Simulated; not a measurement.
# O_i (void) in GaN (F-43m), charge −1, part 2 of 2

Aim: the structure, spin and electronic states of O_i (void) in GaN (F-43m) with charge −1. The model is a cell of 54 host atoms with 1 O put in.

Plane-wave PAW DFT, r2SCAN; relaxation and single points of a defect supercell at fixed charge in a uniform background.

So far: The structure; Relaxation, r2SCAN.

**3. Single point on the relaxed structure**

Level of this step: plane-wave PAW DFT, r2SCAN; single point of a charged defect supercell on the structure relaxed with r2SCAN; PAW set soft_1.

This run also reports how far each state near the gap is spread, and the spin density at the nuclei.

Input file qm1_M1.point/input.yaml:

```yaml
crystal:
  checkpoint: "../qm1_M1.relax.run"
  host: checkpoint
total_charge: -1
basis:
  ecutwfc: 500
  xc_grid: 2
hamiltonian:
  xc: r2scan
  pseudopotentials: { kind: paw, paw: { folder: soft_1 } }
kpoints:
  mp_grid: { grid: [2, 2, 2], shift: [0.5, 0.5, 0.5] }
magnetization:
  spin_polarized: true
  initial_magnetization: 1
  spin_locking: { lock_magnetization: hard }
scf:
  occupations: { method: fixed }
  max_iter: 100
output:
  forces: true
  eigenvalues: true
  charged_corrections:
    epsilon: 6.0
    static_epsilon: 10.56
    defect_position: [0.25, 0.25, 0.916667]
  eigenstates: { localisation: true }
  populations: true
  efg: {}
  band_densities: [{ bands: [v1, v1] }, { bands: [c1, c1] }]
  write_density: true
  write_potential: true
  volumetric_format: npy
checkpoint:
  read: "../qm1_M1.relax.run"
  write: "../qm1_M1.point.run"
  compress: false
  write_wavefunctions: false
  write_every: 100000
```

Run with:

```console
dft run input.yaml --threads 4 --pin off --max-ram 7536MiB --backend cpu --events-out ev --progress --plain --runs-dir out
```

Numbers of over 12 decimals in the logs are rounded to 6 here.

The log of the run:

```text
[...]
crystal.checkpoint: the structure is that of <dir>, a `relax` run, at its step 7: its result, under r2scan at a charge of -1 e; 55 atoms read, 0 with a starting moment; crystal.structure_sha256 for this input is
[...]
Crystal: 55 atoms, lattice volume = 614.353 Å³
Basis set: ecut = 500 eV, 15593 PW (Γ), exchange–correlation on 144×144×144 points (8 copies of the dense FFT grid, shifted against one another)
Bands: 302, of which v1, the nominal top of the filled ones, is band 247 counted from 1 (246 counted from 0)
Symmetry: 1 space group operations
[...]
k-points: 4 of 8 (time reversal used)
[...]
Stability of the state it starts from, as read at its close in the collinear treatment: not read, because the mixer in use, unlike msr1, does not test its closes by its own steps (another_mixer); its run was given moments
Starting moments: Σ|m| = 1 μB on 55 of 55 sites; this step starts from the density that it was given
[...]
SCF iter   1: F=—  HF=-113314.072595 eV  |F-HF|=—  |Δ(HF+E_count)|=         —  Δρ=5.54e-7 (↑4.89e-7 ↓5.54e-7)  dr2=5.86e-9  dr2_τ=3.92e-11  dr2_m=6.58e-11  M=1.000 μB ∫|m|=1.186 μB  β_m=1.20  ethr=3.77e-12  ⟨swp⟩=3.5  Hψ=5970  notcnv=0
[...]
SCF iter   2: F=-113314.072595 eV  HF=-113314.072595 eV  |F-HF|=2.34e-9  |Δ(HF+E_count)|=   1.80e-9  Δρ=3.69e-7 (↑3.66e-7 ↓3.69e-7)  dr2=3.10e-9  dr2_τ=1.91e-11  dr2_m=2.09e-12  M=1.000 μB ∫|m|=1.186 μB  ethr=1.19e-12  ⟨swp⟩=5.0  Hψ=10279  notcnv=0
SCF 1 converged in 2 iterations: F = -113314.072595 eV  dr2 = 3.10e-9
[...]
this state was not tested for a lower state beside it, because the mixer in use, unlike msr1, does not test its closes by its own steps (another_mixer; see scf.mixing.algorithm and scf.lower_state_search)
SCF converged after 2 iterations
Magnetization: 1.0000 μB (247.0000 up, 246.0000 down)
Absolute magnetization: 1.1879 μB (∫|ρ↑−ρ↓|, with the PAW one-centre terms)
[...]
Per-site moments (μB) at R_I (Å): [(0.000203139, 0.775660), (0.00370334, 0.775660), (0.000183335, 0.775759), [... 52 left out ...]
Free energy (F): -113314.072595 eV
[...]
Internal energy: -113314.072595 eV  (E = F + TS)
E sigma→0 (E₀):  -113314.072595 eV
Fermi energy:    9.884619 (↑ 9.771157, ↓ 9.884619) eV
[...]
--- Forces (eV/Å), atoms counted from 1 ---
  atom   1  Ga    -0.00091282    -0.00056948     0.00124100
  atom   2  N      0.00049058     0.00186209     0.00048696
  [... 4 atoms left out ...]
  atom   7  Ga    -0.00044795    -0.00235175     0.00028920
  atom   8  N     -0.00134817     0.00126431     0.00073628
  [... 3 atoms left out ...]
  atom  12  N      0.00269831     0.00004525    -0.00235357
  [... 6 atoms left out ...]
  atom  19  Ga     0.00305898    -0.00170072     0.00038124
  atom  20  N      0.00040048    -0.00016495     0.00151549
  [... 3 atoms left out ...]
  atom  24  N     -0.00463817     0.00198775    -0.00026469
  atom  25  Ga    -0.00064958    -0.00301814    -0.00109417
  [... 3 atoms left out ...]
  atom  29  Ga     0.00046087    -0.00106924     0.00301770
  atom  30  N      0.00105070     0.00167599    -0.00088157
  [... 24 atoms left out ...]
  atom  55  O     -0.00375496     0.00209871     0.00364584
  max |Σ_I F_I| component: 1.49e-3 eV/Å
--- PAW observables at the nuclei: V_zz in 10²¹ V/m², potentials from the cell's mean, atoms counted from 1 ---
  [... 12 lines on atoms farther from the defect left out ...]
  atom   7  Ga V_zz =    -5.024121   η = 0.8576   by run symmetry: allowed
            electrostatic potential = -4135.522169 V   contact ρ = 191340.290590 e/Å³   contact ρ_s (e/Å³): all electrons -0.586711, valence -0.576725
  atom   8  N  V_zz =    -2.608842   η = 0.2232   by run symmetry: allowed
[...]
atom  12  N  V_zz =    +1.470985   η = 0.7546   by run symmetry: allowed
[...]
atom  19  Ga V_zz =    -5.253145   η = 0.8734   by run symmetry: allowed
[...]
atom  20  N  V_zz =    +1.739585   η = 0.5964   by run symmetry: allowed
[...]
atom  24  N  V_zz =    -2.600242   η = 0.2424   by run symmetry: allowed
[...]
atom  25  Ga V_zz =    -5.420088   η = 0.8610   by run symmetry: allowed
[...]
atom  29  Ga V_zz =    -4.977261   η = 0.8576   by run symmetry: allowed
[...]
atom  30  N  V_zz =    -2.606379   η = 0.2236   by run symmetry: allowed
[...]
atom  55  O  V_zz =   +12.519533   η = 0.0146   by run symmetry: allowed
[...]
--- Charged-cell corrections in eV (Makov–Payne, q = -1.000 e, ε = 6.000 of the electrons, 10.560 with the ions) ---
[...]
E_corr1          = +0.407697  (monopole, q²α_M/2εL)
  F Makov-Payne    = n/a  (the rows are of the electrons' constant alone; dft place-levels tells what screens the charge)
[...]
--- Band table (eV; the first three rows and the last of 8) ---
[...]
[... further k-points left out ...]
--- Löwdin populations: 55 sites ---
  site symbol       q [e]    m [muB]
     0     Ga     12.1808    -0.0004
     1      N      5.8279     0.0060
  [... 4 atoms left out ...]
     6     Ga     12.1249    -0.0164
     7      N      5.8279     0.0060
  [... 3 atoms left out ...]
    11      N      5.7622     0.2455
  [... 6 atoms left out ...]
    18     Ga     12.1244    -0.0173
    19      N      5.7558     0.2677
  [... 3 atoms left out ...]
    23      N      5.8279     0.0060
    24     Ga     12.1244    -0.0169
  [... 3 atoms left out ...]
    28     Ga     12.1249    -0.0164
    29      N      5.8279     0.0060
  [... 24 atoms left out ...]
    54      O      6.6033     0.4191
  spilling = 0.001752 (of n_electrons = 493.000000)
--- Band densities, each state counted as filled ---
  window                                       electrons  max residual (eV)  cut levels
  bands: [v1, v1]                    1.000000 + 1.000000             1.2e-5           0
  bands: [c1, c1]                    1.000000 + 1.000000             8.2e-6           0
```

The job ended after 3.8 min (4 threads of Arm Neoverse N1, shared host; peak memory 4.8 GiB; 14 min of CPU time).

From eigenstates.tsv, first k-point; energies on the run's zero. The participation number counts the atoms that a state is spread over, of 55; bands count from 0.

| spin | band | energy (eV) | occupation | participation | largest share on | share |
| --- | --- | --- | --- | --- | --- | --- |
| down | 240 | 9.069 | 1.00 | 33.5 | N46 | 0.05 |
| down | 241 | 9.088 | 1.00 | 31.8 | N20 | 0.07 |
| down | 242 | 9.498 | 1.00 | 28.3 | N28 | 0.08 |
| down | 243 | 9.505 | 1.00 | 27.1 | N32 | 0.08 |
| down | 244 | 9.565 | 1.00 | 11.3 | O55 | 0.22 |
| down | 245 | 9.837 | 1.00 | 10.7 | O55 | 0.22 |
| down | 246 | 10.485 | 0.00 | 5.5 | O55 | 0.32 |
| down | 247 | 12.461 | 0.00 | 52.9 | N26 | 0.02 |
| down | 248 | 14.197 | 0.00 | 51.9 | Ga5 | 0.03 |
| down | 249 | 14.226 | 0.00 | 50.4 | Ga5 | 0.03 |
| down | 250 | 14.251 | 0.00 | 50.4 | Ga5 | 0.03 |
| up | 241 | 9.049 | 1.00 | 32.0 | N46 | 0.06 |
| up | 242 | 9.213 | 1.00 | 11.4 | O55 | 0.22 |
| up | 243 | 9.431 | 1.00 | 21.7 | N32 | 0.11 |
| up | 244 | 9.455 | 1.00 | 27.4 | N44 | 0.08 |
| up | 245 | 9.609 | 1.00 | 18.8 | O55 | 0.14 |
| up | 246 | 9.741 | 1.00 | 12.5 | O55 | 0.18 |
| up | 247 | 12.441 | 0.00 | 52.9 | N26 | 0.02 |
| up | 248 | 14.180 | 0.00 | 52.2 | Ga5 | 0.03 |
| up | 249 | 14.201 | 0.00 | 50.4 | Ga5 | 0.03 |
| up | 250 | 14.250 | 0.00 | 50.3 | Ga5 | 0.03 |
| up | 251 | 14.306 | 0.00 | 45.6 | Ga51 | 0.04 |

Under r2SCAN at the first k-point of a 2×2×2 shifted mesh, the highest filled state is spin down, spread over 11 of 55 atoms, and the lowest empty one, 0.65 eV above it, is spin down, spread over 6 of 55 atoms.

Valence electrons by atom (Löwdin), nearest atoms first, with the excess over far atoms of the same element, which can also hold differences between inequivalent host sites (the log counts sites from 0):

| atom | distance from the centre (Å) | electrons | excess |
| --- | --- | --- | --- |
| O55 | 0.01 | 6.603 | - |
| Ga29 | 1.91 | 12.125 | -0.049 |
| Ga25 | 1.91 | 12.124 | -0.049 |
| Ga7 | 1.91 | 12.125 | -0.049 |
| Ga19 | 1.92 | 12.124 | -0.049 |
| N12 | 2.31 | 5.762 | -0.055 |
| N20 | 2.31 | 5.756 | -0.061 |
| N30 | 2.42 | 5.828 | 0.011 |

The largest moments in the atoms' spheres: O55 0.37, N20 0.21, N12 0.19, N50 0.01, N34 0.01, N16 0.01 μB.

Contact couplings A = (2/3) μ0 ge μB gN μN ρs / (2S h), for each element's most abundant magnetic isotope:

| atom | isotope | distance from the centre (Å) | contact spin density (e/Å³) | A (MHz) |
| --- | --- | --- | --- | --- |
| Ga19 | 69Ga | 1.92 | -0.614 | -97.9 |
| Ga25 | 69Ga | 1.91 | -0.593 | -94.6 |
| Ga7 | 69Ga | 1.91 | -0.587 | -93.5 |
| Ga29 | 69Ga | 1.91 | -0.585 | -93.2 |
| O55 | 17O | 0.01 | 0.415 | -37.3 |
| N20 | 14N | 2.31 | 0.699 | 33.5 |
| N12 | 14N | 2.31 | 0.648 | 31.0 |
| Ga21 | 69Ga | 3.71 | -0.180 | -28.7 |
| Ga37 | 69Ga | 3.71 | -0.180 | -28.7 |
| Ga17 | 69Ga | 3.71 | -0.176 | -28.1 |

Spin density in the ac plane at fractional y = 0.250, through the centre, with atoms of O within 0.45 Å of it.

Values in e/Å³, 13 rows by 16 columns, each cell a mean:
```
 0.00  0.00  0.02  0.22  0.42  0.03  0.00  0.00  0.00  0.00  0.00  0.00  0.00  0.00  0.00  0.00
 0.00  0.00  0.00  0.22  0.30  0.04  0.00  0.00  0.00  0.00  0.00  0.00  0.00  0.00  0.00  0.00
 0.00  0.00  0.00  0.00  0.01  0.00  0.00  0.00  0.00  0.00  0.00  0.00  0.00  0.00  0.00  0.00
 0.00  0.00  0.00  0.00  0.00  0.00  0.00  0.00  0.00  0.00  0.00  0.00  0.00  0.00  0.00  0.00
 0.00  0.00  0.00  0.00  0.00  0.00  0.00  0.00  0.00  0.00  0.00  0.00  0.00  0.00  0.00  0.00
 0.00  0.00  0.00  0.00  0.00  0.00  0.00  0.00  0.00  0.00  0.00  0.00  0.00  0.00  0.00  0.00
 0.00  0.00  0.00  0.00  0.00  0.00  0.00  0.00  0.00  0.00  0.00  0.00  0.00  0.00  0.00  0.00
 0.00  0.00  0.00  0.00  0.00  0.00  0.00  0.00  0.00  0.00  0.00  0.00  0.00  0.00  0.00  0.00
 0.00  0.00  0.00  0.00  0.00  0.00  0.00  0.00  0.00  0.00  0.00  0.00  0.00  0.00  0.00  0.00
 0.00  0.00  0.00  0.00  0.00  0.00  0.00  0.00  0.00  0.00  0.00  0.00  0.00  0.00  0.00  0.00
 0.00  0.00  0.00  0.00  0.00  0.00  0.00  0.00  0.00  0.00  0.00  0.00  0.00  0.00  0.00  0.00
 0.00  0.00  0.00  0.00  0.00  0.00  0.00  0.00  0.00  0.00  0.00  0.00  0.00  0.00  0.00  0.00
 0.00  0.00  0.00  0.01  0.01 -0.01  0.00  0.00  0.00  0.00  0.00  0.00  0.00  0.00  0.00  0.00
```
Columns run along a (9.5 Å), rows up along c (9.5 Å). Atoms in or near the plane, at fractional coordinates: O at (0.25, 0.92).

Electrostatic potential energy in the ac plane at fractional y = 0.250, through the centre, with atoms of O within 0.45 Å of it. With pseudopotentials it is smooth inside the atoms' cores, unlike the true potential.

Values in eV, 13 rows by 16 columns, each cell a mean:
```
 5  3  5 -1  0  4  2  7 12 12  8  3  3 10 12 10
12 12 12  5  0  4 12 12 12 12 12 12 12 12 12 12
 6 12 14 12  5  4 10 13 13 10  6  9 13 13 11  5
 7  3 11 12  4  7  5  8 12  9  1  4  6 12 10  2
 4  1  7 12 10  4  4  3 11 11  5  3  1 10 12  7
10  9 11 12 12 12 10 10 12 12 12 10  9 11 12 12
10 13 13 12  9  9 12 14 13 10  8 11 13 13 11  8
 3  6 12 12  4  2  4 11 13  7  1  3  9 13 10  1
 4  1  9 12  8  3  3  5 12 10  3  6  2 11 12  5
 8  6 10 12 12  9  6  8 11 12 10  6  6 11 12 11
11 13 13 12 11 12 13 13 13 11 11 12 13 13 12 10
 3  8 13 12  6  3  9 13 13  8  2  5 11 13 10  2
10  4  9  9  5  3  2  9 13  9  2  6  3 12 11  3
```
Columns run along a (9.5 Å; values clipped at the 3rd and 97th percentile), rows up along c (9.5 Å). Atoms in or near the plane, at fractional coordinates: O at (0.25, 0.92).

Valence density in the ac plane at fractional y = 0.250, through the centre, with atoms of O within 0.45 Å of it. It is the smooth field of the valence electrons, not physical close to the nuclei.

Values in e/Å³, 13 rows by 16 columns, each cell a mean:
```
0.3 0.4 0.7 4.2 3.8 0.7 0.4 0.2 0.1 0.1 0.2 0.4 0.3 0.1 0.1 0.1
0.1 0.1 0.2 1.7 4.5 1.3 0.2 0.1 0.1 0.1 0.1 0.1 0.1 0.1 0.1 0.1
0.2 0.1 0.1 0.2 0.5 0.6 0.2 0.1 0.1 0.1 0.2 0.2 0.1 0.1 0.1 0.2
1.1 0.4 0.1 0.1 0.3 1.0 0.8 0.2 0.1 0.2 0.6 0.8 0.3 0.1 0.1 0.5
0.6 0.6 0.2 0.1 0.1 0.4 0.8 0.3 0.1 0.1 0.3 0.6 0.4 0.1 0.1 0.2
0.1 0.2 0.1 0.1 0.1 0.1 0.2 0.2 0.1 0.1 0.1 0.1 0.2 0.1 0.1 0.1
0.1 0.1 0.1 0.1 0.1 0.1 0.1 0.1 0.1 0.1 0.1 0.1 0.1 0.1 0.1 0.2
0.7 0.3 0.1 0.1 0.3 0.7 0.4 0.1 0.1 0.2 0.6 0.6 0.2 0.1 0.1 0.4
0.8 0.5 0.1 0.1 0.2 0.7 0.8 0.2 0.1 0.1 0.5 1.0 0.4 0.1 0.1 0.3
0.2 0.2 0.1 0.1 0.1 0.1 0.3 0.2 0.1 0.1 0.1 0.2 0.2 0.1 0.1 0.1
0.1 0.1 0.1 0.1 0.1 0.1 0.1 0.1 0.1 0.1 0.1 0.1 0.1 0.1 0.1 0.1
0.5 0.2 0.1 0.1 0.2 0.3 0.2 0.1 0.1 0.2 0.4 0.3 0.1 0.1 0.2 0.4
1.3 0.7 0.4 0.6 0.4 0.7 0.6 0.2 0.1 0.2 0.6 1.0 0.3 0.1 0.1 0.4
```
Columns run along a (9.5 Å), rows up along c (9.5 Å). Atoms in or near the plane, at fractional coordinates: O at (0.25, 0.92).

From the caveats of place-levels on the r2SCAN run of this state at a 2×2×2 shifted mesh, each cut to its opening words:

- charge −1 (1 μB): how wide its charge is, is not read beside other atoms or cores, and a band state would take no correction
- charge −1 (1 μB): its displacements don't fall off away from the defect: farther atoms stand 0.01 Å off the host's places
- charge −1 (1 μB): flagged: stability check not made

**4. Summary of results**

| Item | Value |
| --- | --- |
| charge | −1 |
| total moment | 1.00 μB, locked in the input |
| energy gained in the first finished relaxation of this state as set up | 2.94 eV, from the start as set up |
| largest displacement from the places given at the start | 0.18 Å |
| neighbours of O55 | Ga 1.91, Ga 1.91, Ga 1.91, Ga 1.91, N 2.30, N 2.32 Å |
| highest filled state at the first k-point | spin down, spread over 11 of 55 atoms |
| lowest empty state at the first k-point | 0.65 eV above it, spin down, spread over 6 of 55 atoms |
| largest moment in an atom's sphere | 0.37 μB on O55 |
| largest contact hyperfine coupling | -98 MHz (69Ga, Ga19) |

In words: At charge −1 the cell relaxes by 2.94 eV from its start (a figure that depends in part on that start) in its first finished relaxation; after the last one (r2SCAN) atoms stand up to 0.18 Å from the places given at the start; at the first k-point the highest filled state is spread over 11 of 55 atoms and the lowest empty one lies 0.65 eV above it. place-levels (r2SCAN) holds charge −1 at 1 μB, and puts (0/−1) at 2.45 eV (no change of the lowest state) and (−1/−2) at 1.33 eV (no change of the lowest state) above the valence top, with a gap of 2.17 eV. The energy fell by 2.944 eV from the randomly displaced start; against the sites as typed, N8 ends farthest off, by 0.18 Å, once the mean shift is taken out. Keep in mind: r2SCAN makes the gap too small and tends to spread out bound carriers.

[Logs are printed without paths, hosts, clocks, repeated set-up lines and the standing remarks that a program may print on its own settings, such as how far it seeks lower states.]

[Hosts, paths, dates, database ids (printed as entryN), source tags and the programs' standing remarks are cut or masked in the printed files.]

[A defect's name tells the site on which it was built; relaxed atoms can leave that site.]

[For some hosts the program warned that the k-mesh of the response run may be too coarse for force constants and the static dielectric constant; such warnings are not shown here.]
